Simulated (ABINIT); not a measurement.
# FeS2 (Marcasite): Bethe-Salpeter spectra with ABINIT, part 3 of 3

Aim: follow the lowest exciton of FeS2 (Marcasite) as the mesh is refined.

ABINIT 10.8.3; PBE and many-body steps on it, plane waves. Known limits of the many-body steps: not at the basis limit; no spin polarisation; d states lean on the start; coarse k mesh; bindings not settled in the k mesh.

So far. Step 11 (Empty states on the mesh, 4×4×6 mesh, 46 bands): On this mesh the gap is 0.833 eV.

The database entry behind the starting cell differs from later determinations by our own check (an axis about 0.6 % short against later determinations), so it need not match the best structure at ambient conditions.

### Step 13. First band above the last

Level of this step: Bethe-Salpeter equation on PBE with a scissors shift, plane waves, norm-conserving pseudopotentials (ABINIT).

The input, run.abi:

```
acell 3*1.0 Angstrom
rprim 
  4.440000000000 0.000000000000 0.000000000000
  0.000000000000 5.390000000000 0.000000000000
  0.000000000000 0.000000000000 3.370000000000
ntypat 2
znucl 26 16
natom 6
typat 1 1 2 2 2 2
xred 
  0.000000000000 0.000000000000 0.000000000000
  0.500000000000 0.500000000000 0.500000000000
  0.203000000000 0.375000000000 0.000000000000
  0.297000000000 0.875000000000 0.500000000000
  0.797000000000 0.625000000000 0.000000000000
  0.703000000000 0.125000000000 0.500000000000
pp_dirpath "pseudos"
pseudos "Fe.upf, S.upf"
ecut 41
ngkpt 4 2 4
nshiftk 1
shiftk 0 0 0
kptopt 1
chksymbreak 0
istwfk *1
occopt 1
irdwfk 1
optdriver 99
bs_calctype 1
mbpt_sciss -0.041 eV
bs_loband 31
nband 32
bs_exchange_term 1
bs_coulomb_term 11
bs_coupling 0
bs_algorithm 1
bs_freq_mesh 0 4 0.05 eV
zcut 0.15 eV
ecuteps 3.6
ecutwfn 20.5
inclvkb 2
irdscr 1
indata_prefix "in"
outdata_prefix "out"
tmpdata_prefix "tmp"
```

Started as:

```
$ OMP_NUM_THREADS=1 mpirun -n 8 abinit run.abi > log
```

Numbers of over 12 decimals in the logs are rounded to 6 here.

The program printed:

```text
.Version 10.8.3 of ABINIT. v10.8.2 released Aug 2026.

 Symmetries : space group Pn n m (# 58); Bravais oP (primitive ortho.)
================================================================================
 Values of the parameters that define the memory need of the present run
     intxc =       0    ionmov =       0      iscf =       7    lmnmax =       6
     lnmax =       6     mgfft =      45  mpssoang =       3    mqgrid =    3001
     natom =       6  nloc_mem =       1    nspden =       1   nspinor =       1
    nsppol =       1      nsym =       8    n1xccc =    2501    ntypat =       2
    occopt =       1   xclevel =       2
-    mband =          32        mffmem =           1         mkmem =           3
       mpw =        2452          nfft =       43740          nkpt =          18
================================================================================
  Rough estimation (10% accuracy) of disk space for files :
================================================================================

--------------------------------------------------------------------------------
------------- Echo of variables that govern the present computation ------------
--------------------------------------------------------------------------------
 -outvars: echo values of preprocessed input variables --------
            acell      1.8897261259E+00  1.8897261259E+00  1.8897261259E+00 Bohr

     bs_algorithm           1
     bs_freq_mesh      0.00000000E+00  1.46997289E-01  1.83746611E-03 Hartree
        bs_loband          31
      chksymbreak           0
             ecut      2.05000000E+01 Hartree
          ecuteps      3.60000000E+00 Hartree
          ecutwfn      2.05000000E+01 Hartree
-          fftalg         312
           irdscr           1
[...]
Together with  8 symmetry operations and time-reversal symmetry
 yields    32 points in the full Brillouin Zone.

 vcoul_init : cutoff-mode = AUXILIARY_FUNCTION
 q-points for optical limit:   1
     1)      0.000010    0.000020    0.000030
 setmesh: FFT mesh size selected  =    30x   32x   24
          total number of points  =        23040

 ==== Fundamental parameters for the solution of the Bethe-Salpeter equation: ====
 Algorithm: Direct diagonalization.
 Dimension of the v, W matrices,  npweps  = 179
 Cutoff for the wavefunctions,    npwwfn  = 2429
 Number of k-points in the IBZ,   nkibz   = 18
 Highest empty band included,     nband   = 32
 === Spin UP ===
 Number of resonant transitions          0
 Lowest occupied state                   31
 Highest occupied state                  28
 Lowest unoccupied state                 29
 Highest unoccupied state                32
 Minimum frequency [eV]           Emin    =   0.00
 Maximum frequency [eV]           Emax    =   4.00
 Frequency step [eV]              dE      =   0.05
 Lorentzian broadening [eV]       eta     =   0.15
 RPA L0 with KS energies and KS wavefunctions
 Scissors operator energy [eV] =         -0.04
 Local fields effects (v term) included
 Excitonic effects (W term) included
 Full W_GG' included
 W is read from an external SCR file
 Resonant-only calculation (Hermitian case)

 Calculating epsilon_Macro(q-->0,w), along the following directions:
 q = (  1.335371  0.000000  0.000000) [r.l.u.]
 q = (  0.000000  1.621092  0.000000) [r.l.u.]
 q = (  0.000000  0.000000  1.013559) [r.l.u.]
 q = (  1.335371  0.000000  0.000000) [r.l.u.]
 q = (  0.000000  1.621092  0.000000) [r.l.u.]
 q = (  0.000000  0.000000  1.013559) [r.l.u.]
 Number of electrons calculated from density =   55.8706; Expected =   56.0000
 average of density, n =  0.102656
 r_s =    1.3249
 omega_plasma =   30.9064 [eV]

. Writing resonant excitonic Hamiltonian on file out_BSR; file size=   0.00 [Gb].

--- !ERROR
message: |
    Wrong number of transitions: my_hsize= 0

--- !ERROR
message: |
    Wrong number of transitions: my_hsize= 0

--- from the log ---
Wrong number of transitions: my_hsize= 0
```

The job ended after 2.2 s (8 MPI ranks of Intel Xeon 6975P-C (Granite Rapids), shared host; peak memory 0.15 GiB).

The run stopped with an error after 2.2 s.

The program's words: Wrong number of transitions: my_hsize= 0

The fault put into this input: a window without a filled band.

### Step 14. The runs together

Times are wall times on 8 MPI ranks of Intel Xeon 6975P-C (Granite Rapids), shared host, good to a factor of about two.

```tsv
run	mesh	transitions	broadening (eV)	direct gap (eV)	lowest state (eV)	binding (eV)	mesh cell's term (eV)	tallest peak (eV)	height	time
excitons	4×2×4	2304	0.15	1.131	0.806	0.325	0.153	2.50	26.7	1.9 min
triplet (no exchange term)	4×2×4	1920	0.15	1.131	0.793	0.338	0.153	-	-	72 s
beyond Tamm-Dancoff	4×2×4	1152	0.15	1.131	0.810	0.321	0.153	2.50	24.5	89 s
model screening	4×2×4	2304	0.15	1.131	-	-	0.153	2.55	27.0	66 s
denser, shifted k mesh (4×4×4)	4×4×4	6656	0.15	1.050	-	-	0.122	2.15	28.2	5.6 min
denser, shifted k mesh (4×4×6)	4×4×6	6912	0.15	1.052	-	-	0.106	2.15	27.0	6.3 min
```

### Step 15. Outcome

| Property | Result |
| --- | --- |
| excitons | lowest state 0.806 eV |
| triplet (no exchange term) | lowest state 0.793 eV |
| beyond Tamm-Dancoff | lowest state 0.810 eV |
| model screening | tallest peak 2.5 eV |
| denser, shifted k mesh (4×4×4) | tallest peak 2.1 eV |
| denser, shifted k mesh (4×4×6) | tallest peak 2.1 eV |

What this shows: On the 4×2×4 mesh the lowest exciton lies at 0.806 eV, 0.325 eV below the direct gap; one cell of the mesh carries a screened Coulomb term of 0.15 eV by a cubic estimate, rough for this lattice, so this binding is not shown settled. That state is dark or weak; the first strong one lies at 1.089 eV. Bindings below are those of the lowest state. Triplet (no exchange term), against «excitons (4×2×4)»: the lowest state moves by −0.013 eV (keys changed: bs_loband, nband, bs_exchange_term and bs_freq_mesh). Triplets are dark. Beyond Tamm-Dancoff, against «excitons (4×2×4)»: the lowest state stays within 0.01 eV (keys changed: bs_loband, nband, bs_coupling and bs_freq_mesh). Model screening, against «excitons (4×2×4)»: the tallest peak goes from 2.50 eV to 2.55 eV (keys changed: bs_coulomb_term, bs_algorithm, irdscr, mdf_epsinf, irdden, bs_haydock_niter and bs_haydock_tol). Denser, shifted k mesh (4×4×4), against «model screening (4×2×4)»: the tallest peak goes from 2.55 eV to 2.15 eV (keys changed: ngkpt, shiftk, kptopt, bs_loband, ecuteps and the band window). Denser, shifted k mesh (4×4×6), against «denser, shifted k mesh (4×4×4)»: the tallest peak stays (keys changed: ngkpt, bs_loband and the band window). For «beyond Tamm-Dancoff» the program prints the energy to 0.01 eV alone, so further digits and smaller shifts mean nothing. A rigid shift treats all transitions alike. In the G0W0 table the openings from the upper filled bands to the empty bands at the same k run from −0.46 to +0.33 eV (median +0.27), where the shift is −0.04 eV, so peaks stand off by such differences. Lines within a few meV of each other can be one level split by numerical noise, or distinct levels. Screening is static and electronic alone, and only transitions inside the band window count. The 4×2×4 mesh is coarse for this cell, which bears on the long-range parts of exchange and screening. The runs have no spin polarisation. For a closed low-spin shell that is the natural state; where a d or f shell is open it is a constraint, and the gap is then not the crystal's own. With d states at the gap, one-shot GW leans hard on its start.

[Paths, hosts, dates, memory and timing lines, banners, echoed tables and standing remarks are left out of the program output.]

[Logs are printed without paths, hosts, clocks, repeated set-up lines and the standing remarks that a program may print on its own settings, such as how far it seeks lower states.]

[Runs of the session that timed out or met a known fault of the program may be left out.]

[Hosts, paths, dates, database ids (printed as entryN), source tags and the programs' standing remarks are cut or masked in the printed files.]

[G0W0 gaps are taken among the corrected bands and points alone; a level outside them can change the order at an edge.]

[Where the unnamed code stands beside ABINIT at settings called matched, ABINIT's density can come from a denser mesh and the files from another edition; pairs whose starting gaps differed by over 0.03 eV were left out, so agreement reads better than it is.]
